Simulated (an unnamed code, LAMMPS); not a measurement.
## Structural relaxation of glassy ZnIn2Ga2O7 (108 atoms)

How does glassy ZnIn2Ga2O7 (108 atoms) relax, and what do bonds, charges and levels look like afterwards?

Method: Kohn-Sham DFT, LDA, PAW (set soft_2), plane waves, in the unnamed code.

**Experiments to compare with.** The optical gap of an amorphous indium gallium zinc oxide film sputtered in pure argon was obtained from UV-visible absorption (“Argon and Oxygen Gas Flow Rate Dependency of Sputtering-Based Indium-Gallium-Zinc Oxide Thin-Film Transistors”, 2023, PMC10383919): optical gap 3.63 eV.

## (1) Starting point

The cell holds 108 atoms: 18 Ga, 18 In, 63 O and 9 Zn. Its edges and angles: a = 10.883 Å, b = 10.883 Å, c = 10.883 Å, α = 90.0°, β = 90.0°, γ = 90.0°. 108 atoms (18 Fe, 18 Sc, 63 O, 9 Zn) placed at random at 4.03 g/cm³, melted at 4500 K for 20 ps at fixed volume with the Morse and Coulomb pair potential with partial charges (Pedone, Malavasi, Menziani, Cormack and Segre, J. Phys. Chem. B 110, 11780 (2006)). Quenched from 4500 K to 300 K at 10 K/ps and fixed volume, held 20 ps at zero pressure. Then Fe was replaced by Ga, Sc was replaced by In (the potential has no terms for the new elements, so the cell is a start for a DFT relaxation).

What the set-up can't give: The quench rate of 10 K/ps far exceeds what a furnace or splat quench reaches, so expect more defects and frozen-in strain than in a real sample. The starting topology of bonds comes from the classical model. Sampling is at Γ alone, for a cell whose shortest periodic width is 11 Å.

## (2) Single point at the start

The forces at the start show how far the geometry lies from a minimum of this functional.

File input.yaml:

```yaml
crystal:
  lattice:
    - [10.88286, 0.0, 0.0]
    - [0.0, 10.88286, 0.0]
    - [0.0, 0.0, 10.88286]
  atoms:
    - { symbol: Ga, position: [0.13108, 0.13135, 0.86164] }
    - { symbol: Ga, position: [0.05982, 0.77508, 0.40518] }
    - { symbol: Ga, position: [0.09755, 0.9766, 0.60206] }
    - { symbol: Ga, position: [0.42246, 0.18357, 0.32038] }
    [... 98 atom lines left out ...]
    - { symbol: Zn, position: [0.41841, 0.24349, 0.05558] }
    - { symbol: Zn, position: [0.74389, 0.24121, 0.26834] }
    - { symbol: Zn, position: [0.2405, 0.87339, 0.88646] }
    - { symbol: Zn, position: [0.23884, 0.08839, 0.09583] }
    - { symbol: Zn, position: [0.02445, 0.57719, 0.20238] }
    - { symbol: Zn, position: [0.66133, 0.62292, 0.05414] }
kpoints:
  mp_grid: { grid: [1, 1, 1] }
hamiltonian:
  xc: lda
scf:
  occupations: { method: gaussian, width: 0.025 }
output:
  forces: true
  stress: true
  populations: true
  dos:
    method: { smearing: { sigma: 0.15 } }
    de: 0.1
    projected: { site_lists: { Ga: [Ga], In: [In], O: [O], Zn: [Zn] } }
  eigenvalues: true
```

Launch:

```
dft run input.yaml --threads 4 --pin off --max-ram 8192MiB --backend cpu --events-out ev --progress --plain --runs-dir out
```

Elapsed: 38 s, on 4 threads of Arm Neoverse V2, shared host; peak memory 2.1 GiB.

Numbers from this run:

- free energy: -229155.6792 eV
- free energy per atom: -2121.8118 eV/atom
- SCF cycles: 12
- pressure: -2.29 GPa
- r.m.s. force component: 0.6935 eV/Å
- longest force: 2.727 eV/Å
- Fermi energy: 8.372 eV
- gap (highest filled to lowest empty level): 0.8867 eV
- spilling of the projection: 0.004222

The r.m.s. force component of 0.69 eV/Å and the pressure of -2.3 GPa set the starting point.

Neighbours are counted within 2.50 Å (O-Ga), 2.77 Å (O-In), 2.50 Å (O-Zn).

Length of the force by element and coordination:

```csv
element,coordination,atoms,mean length of the force (eV/Å),spread,least,most
Ga,all,18,0.844,0.44,0.232,1.80
Ga,5,3,1.05,0.485,0.450,1.64
Ga,6,15,0.802,0.418,0.232,1.80
In,all,18,1.24,0.333,0.611,1.88
In,5,9,1.23,0.318,0.796,1.88
In,6,8,1.20,0.353,0.611,1.66
In,7,1,1.53,0,1.53,1.53
O,all,63,1.18,0.516,0.188,2.73
O,3,14,1.07,0.570,0.188,2.01
O,4,44,1.20,0.516,0.282,2.73
O,5,5,1.25,0.223,0.838,1.45
Zn,all,9,0.781,0.240,0.376,1.15
Zn,3,2,0.814,0.0498,0.764,0.864
Zn,4,4,0.837,0.285,0.504,1.15
Zn,5,2,0.838,0.0498,0.788,0.888
Zn,6,1,0.376,0,0.376,0.376
```

## (3) Relaxation

With the cell held, the atoms are moved downhill towards a nearby minimum.

input.yaml, the sections that differ from step 2:

```yaml
output:
  forces: true
relax:
  f_tol: 0.03
  max_steps: 193
# crystal, kpoints, hamiltonian, scf: as in step 2
```

Wall time 7.5 min (4 threads); peak memory 2.1 GiB; 29 min of CPU time.

Relaxation path (22 of 26):

```csv
step,energy less that of the first step (eV),largest force component (eV/Å)
1,0.0000,2.3918
2,-4.1506,1.0072
3,-5.8034,0.4431
5,-6.4176,0.1502
6,-6.5154,0.1289
7,-6.5725,0.2457
8,-6.6237,0.1465
9,-6.6660,0.1773
11,-6.6836,0.1742
12,-6.7067,0.1333
13,-6.7370,0.0575
14,-6.7156,0.6005
15,-6.7649,0.0559
16,-6.7823,0.0901
18,-6.8421,0.2659
19,-6.8586,0.3472
20,-6.9634,0.2296
21,-7.0002,0.1909
22,-7.0717,0.1335
24,-7.1273,0.1148
25,-7.1405,0.0392
26,-7.1429,0.0186
```

Relaxation steps 11, 14 were tried and not accepted.

The atoms that moved most (Å):

| atom | dx | dy | dz | length |
| --- | --- | --- | --- | --- |
| Zn102 | -0.685 | 0.690 | -0.695 | 1.195 |
| O51 | 1.112 | -0.354 | 0.114 | 1.173 |
| Zn105 | 0.861 | 0.123 | -0.343 | 0.935 |
| In23 | -0.262 | 0.644 | -0.233 | 0.733 |
| O61 | -0.299 | 0.632 | -0.157 | 0.717 |
| O93 | 0.143 | -0.610 | 0.263 | 0.679 |
| Ga8 | 0.211 | 0.308 | -0.474 | 0.603 |
| O48 | 0.172 | 0.480 | 0.309 | 0.596 |

The relaxation changed the energy by -66.1 meV/atom, and atoms moved by 0.35 Å r.m.s., 1.2 Å at most.

## (4) Local order after relaxation

Bonds before and after, by the cutoffs listed below:

| pair | bonds before | bonds after | mean before (Å) | mean after (Å) | spread before (Å) | spread after (Å) |
| --- | --- | --- | --- | --- | --- | --- |
| O-Ga | 104 | 98 | 2.037 | 1.965 | 0.134 | 0.096 |
| O-In | 100 | 101 | 2.147 | 2.176 | 0.147 | 0.146 |
| O-Zn | 38 | 40 | 2.052 | 2.028 | 0.120 | 0.109 |

Density 6.34 g/cm³, 11.93 Å³ an atom.

Pair distribution functions g(r), in bins of 0.2 Å:

```
r (Å)  total   O-O  O-Ga  O-In  O-Zn  Ga-Ga  Ga-In
 1.70   0.03  0.00  0.14  0.00  0.00   0.00   0.00
 1.90   2.04  0.00  8.30  0.12  4.13   0.00   0.00
 2.10   2.40  0.00  2.86  7.44  4.01   0.00   0.00
 2.30   0.45  0.00  0.27  1.66  0.73   0.00   0.00
 2.50   0.30  0.60  0.14  0.35  0.00   0.00   0.00
 2.70   1.18  3.00  0.19  0.19  0.13   2.10   0.00
 2.90   1.20  2.46  0.11  0.16  0.10   4.84   0.38
 3.10   1.10  1.68  0.33  0.09  0.74   1.64   3.17
 3.30   1.04  1.10  0.70  0.42  0.84   2.62   1.02
 3.50   1.09  0.74  0.96  0.82  0.95   2.85   2.85
 3.70   1.02  0.70  1.36  0.74  0.66   2.32   1.51
 3.90   0.88  0.88  1.04  1.01  1.06   0.40   0.42
 4.10   0.95  0.72  1.27  1.25  0.86   0.19   0.58
 4.30   1.00  0.60  1.75  1.27  1.43   0.51   0.51
 4.50   0.99  0.61  1.52  1.18  1.79   0.47   0.23
 4.70   1.14  0.96  1.33  1.87  1.07   0.28   0.58
 4.90   1.03  1.12  0.96  1.21  1.01   1.45   0.53
 5.10   1.04  1.31  0.98  0.94  0.84   0.24   1.26
 5.30   0.95  1.04  0.72  0.98  1.12   0.79   0.95
```

Bonds by pair of elements; cutoffs follow the first minimum of g(r), held within bounds set by covalent radii, and pairs that aren't listed don't count as bonded:

| pair A-B | cutoff (Å) | bonds | mean length (Å) | spread (Å) | shortest (Å) | B about A | A about B |
| --- | --- | --- | --- | --- | --- | --- | --- |
| O-Ga | 2.43 | 98 | 1.97 | 0.096 | 1.80 | 1.56 | 5.44 |
| O-In | 2.77 | 101 | 2.18 | 0.146 | 2.00 | 1.60 | 5.61 |
| O-Zn | 2.48 | 40 | 2.03 | 0.109 | 1.86 | 0.635 | 4.44 |

How many atoms have how many bonded neighbours:

```
element  mean   3   4  5   6  7
     Ga  5.44   0   2  6  10  0
     In  5.61   0   1  6  10  1
      O  3.79  16  44  3   0  0
     Zn  4.44   1   4  3   1  0
```

Bond angles (no mean is given where the spread exceeds 20°):

```
  angle  count  mean (°)  spread (°)
 O-In-O    237         -           -
 O-Ga-O    222         -           -
Ga-O-In    103       110        19.2
Ga-O-Ga     73       107        18.8
 O-Zn-O     72         -           -
```

Oxygen atoms by the number of network formers (Si, P, Ge, B, Al, As, Ga) bound to them:

```csv
network formers bound to O,O atoms,per cent
0,15,23.8
1,19,30.2
2,10,15.9
3,17,27
4,2,3.2
```

Network units: each former by its oxygen neighbours and how many of them bridge to another former:

```
former  O neighbours  bridging O  atoms
    Ga             4           2      1
    Ga             4           3      1
    Ga             5           1      1
    Ga             5           4      2
    Ga             5           5      3
    Ga             6           3      1
    Ga             6           5      7
    Ga             6           6      2
```

Bond length by coordination (bonds to H left out):

```csv
element,coordination,atoms,mean bond length (Å)
Ga,4,2,1.86
Ga,5,6,1.93
Ga,6,10,2.00
In,4,1,2.06
In,5,6,2.13
In,6,10,2.20
In,7,1,2.27
O,3,16,2.00
O,4,44,2.07
O,5,3,2.21
Zn,3,1,1.91
Zn,4,4,1.98
Zn,5,3,2.07
Zn,6,1,2.10
```

For some of the pairs, g(r) has its first main peak near 2.8 Å (O-O), 1.9 Å (O-Ga), 2.1 Å (O-In), 2.0 Å (O-Zn) and 2.9 Å (Ga-Ga). With the cutoffs above, 56 % of Ga atoms have 6, 56 % of In atoms have 6, 70 % of O atoms have 4 and 44 % of Zn atoms have 4 bonded neighbours. Counting bonds to Ga alone, not to In and Zn, 16 % of the oxygens join two of these atoms and 30 % one; 27 % join three; 3 % join four; 24 % join none. The commonest Ga unit has 6 oxygens, 5 of them shared with other formers (7 of 18 atoms).

## (5) Single point at the relaxed geometry

The electronic structure is read at the final geometry, in a run of its own.

File input.yaml:

```yaml
crystal:
  lattice:
    - [10.88286, 0.0, 0.0]
    - [0.0, 10.88286, 0.0]
    - [0.0, 0.0, 10.88286]
  atoms:
    - { symbol: Ga, position: [0.12513, 0.10689, 0.84887] }
    - { symbol: Ga, position: [0.06103, 0.77221, 0.40828] }
    - { symbol: Ga, position: [0.08569, 0.96499, 0.5889] }
    - { symbol: Ga, position: [0.44862, 0.1593, 0.30173] }
    [... 98 atom lines left out ...]
    - { symbol: Zn, position: [0.44293, 0.24117, 0.04668] }
    - { symbol: Zn, position: [0.74027, 0.25255, 0.28275] }
    - { symbol: Zn, position: [0.31961, 0.8847, 0.8549] }
    - { symbol: Zn, position: [0.24402, 0.10313, 0.08117] }
    - { symbol: Zn, position: [0.00764, 0.58406, 0.23089] }
    - { symbol: Zn, position: [0.67759, 0.60459, 0.08317] }
kpoints:
  mp_grid: { grid: [1, 1, 1] }
hamiltonian:
  xc: lda
scf:
  occupations: { method: gaussian, width: 0.025 }
output:
  forces: true
  stress: true
  populations: true
  dos:
    method: { smearing: { sigma: 0.08 } }
    de: 0.1
    projected: { site_lists: { Ga: [Ga], In: [In], O: [O], Zn: [Zn] } }
  eigenvalues: true
  write_density: true
  write_potential: true
  volumetric_format: npy
  elf: true
```

Run time: 37 s. Hardware: 4 threads; peak memory 2.1 GiB; 2.4 min of CPU time.

Read from the output:

| Item | Value |
| --- | --- |
| free energy | -229162.8221 eV |
| free energy per atom | -2121.8780 eV/atom |
| SCF cycles | 11 |
| pressure | -0.5735 GPa |
| r.m.s. force component | 0.00339 eV/Å |
| longest force | 0.01921 eV/Å |
| Fermi energy | 8.519 eV |
| gap (highest filled to lowest empty level) | 0.8513 eV |
| spilling of the projection | 0.004202 |

Löwdin charges by element and coordination (they lack the spilled electrons, 0.037 e an atom on average):

```csv
element,coordination,atoms,mean charge (e),spread,least,most
Ga,all,18,0.933,0.0285,0.857,0.988
Ga,4,2,0.967,0.0214,0.945,0.988
Ga,5,6,0.929,0.0358,0.857,0.968
Ga,6,10,0.928,0.0185,0.887,0.951
In,all,18,1.11,0.032,1.06,1.16
In,4,1,1.14,0,1.14,1.14
In,5,6,1.09,0.0242,1.06,1.12
In,6,10,1.11,0.0332,1.06,1.16
In,7,1,1.14,0,1.14,1.14
O,all,63,-0.732,0.0892,-0.992,-0.602
O,3,16,-0.743,0.0718,-0.851,-0.639
O,4,44,-0.73,0.0932,-0.992,-0.602
O,5,3,-0.714,0.106,-0.863,-0.634
Zn,all,9,1.49,0.0134,1.47,1.52
Zn,3,1,1.47,0,1.47,1.47
Zn,4,4,1.49,0.0048,1.49,1.50
Zn,5,3,1.50,0.0109,1.49,1.52
Zn,6,1,1.50,0,1.50,1.50
```

Density of states as counts of states in windows of 1 eV (from the Fermi level), total and the larger projections:

```csv
from (eV),to (eV),total,O p,Zn d,In s
-10,-8,0.0,0.0,0.0,0.0
-8,-7,20.4,11.7,1.2,0.9
-7,-6,45.6,22.1,12.1,3.8
-6,-5,83.4,28.6,43.4,2.4
-5,-4,67.3,35.4,18.8,1.9
-4,-3,62.6,45.7,5.7,0.7
-3,-2,73.1,61.6,3.1,0.4
-2,-1,93.7,84.8,3.0,0.2
-1,0,21.9,19.2,1.7,0.0
0,1,2.0,0.2,0.0,0.6
1,2,0.0,0.0,0.0,0.0
2,3,8.0,2.5,0.0,2.1
3,4,12.2,3.4,0.0,3.2
4,5,26.5,6.7,0.0,5.7
```

The curve was stored every 0.10 eV, coarse against its broadening of 0.08 eV, so these counts are rough.

Between -20 and -10 eV lie 486 more states.

The levels nearest the highest filled one (over half full), pooled over k-points and spins:

| level less the highest filled one (eV) | occupation |
| --- | --- |
| -0.340 | 2 |
| -0.318 | 2 |
| -0.263 | 2 |
| -0.235 | 2 |
| -0.153 | 2 |
| 0 | 2 |
| 0.851 | 0 |
| 2.73 | 0 |
| 3.15 | 0 |
| 3.31 | 0 |
| 3.34 | 0 |
| 3.50 | 0 |

Mean Löwdin charges: Ga +0.93, In +1.11, O -0.73, Zn +1.49 e (they miss 0.42 % of the electrons, so they add up to more than the cell's charge).

## (6) Outcome

| Quantity | Value |
| --- | --- |
| energy change in the relaxation | -66.14 meV/atom |
| r.m.s. displacement | 0.353 Å |
| largest displacement | 1.195 Å |
| free energy per atom | -2121.8780 eV/atom |
| pressure | -0.5735 GPa |
| r.m.s. force component | 0.00339 eV/Å |
| gap (highest filled to lowest empty level) | 0.8513 eV |
| wall time of the 3 DFT runs | 8.8 min |

Relaxation lowers the energy by 66.1 meV/atom and moves atoms by 0.35 Å r.m.s.; the r.m.s. force component goes from 0.69 to 0.0034 eV/Å, the pressure goes from -2.3 to -0.57 GPa, and the gap from 0.887 to 0.851 eV. By the final cutoffs 14 of 242 bonded pairs parted and 11 joined. From the first step to the last the energy fell by 7.143 eV, and the largest move was 1.19 Å (Zn102, with 1 other atom within 2 % of it). The O-Ga bonds change most in mean length: from 2.037 Å (spread 0.134) to 1.965 Å (spread 0.096), and their number from 104 to 98. With the cutoffs above, 56 % of Ga atoms have 6, 56 % of In atoms have 6, 70 % of O atoms have 4 and 44 % of Zn atoms have 4 bonded neighbours. Counting bonds to Ga alone, not to In and Zn, 16 % of the oxygens join two of these atoms and 30 % one; 27 % join three; 3 % join four; 24 % join none. Between filled and empty levels lie 0.851 eV (at Γ alone); a local or semilocal functional tends to put such gaps too low. In a disordered cell it changes from sample to sample, and tail or defect levels can set it.

What to keep in mind: The network of bonds at the start is that of the classical potential that made the cell; in DFT 14 of its 242 bonded pairs passed out of the cutoffs and 11 came within them.

Against the measurements quoted at the start:

```
   quantity  measured  this cell  difference     method of the measurement
optical gap   3.63 eV   0.851 eV    -2.78 eV  UV-vis absorption, Tauc plot
```

The network comes from the model that made the cell; in DFT 14 of its 242 bonded pairs passed out of the cutoffs and 11 came within them. An optical gap and a spacing of Kohn–Sham levels are different quantities.

[Logs are printed without paths, hosts, clocks, repeated set-up lines and the standing remarks that a program may print on its own settings, such as how far it seeks lower states.]

[Hosts, paths, dates, database ids (printed as entryN), source tags and the programs' standing remarks are cut or masked in the printed files.]
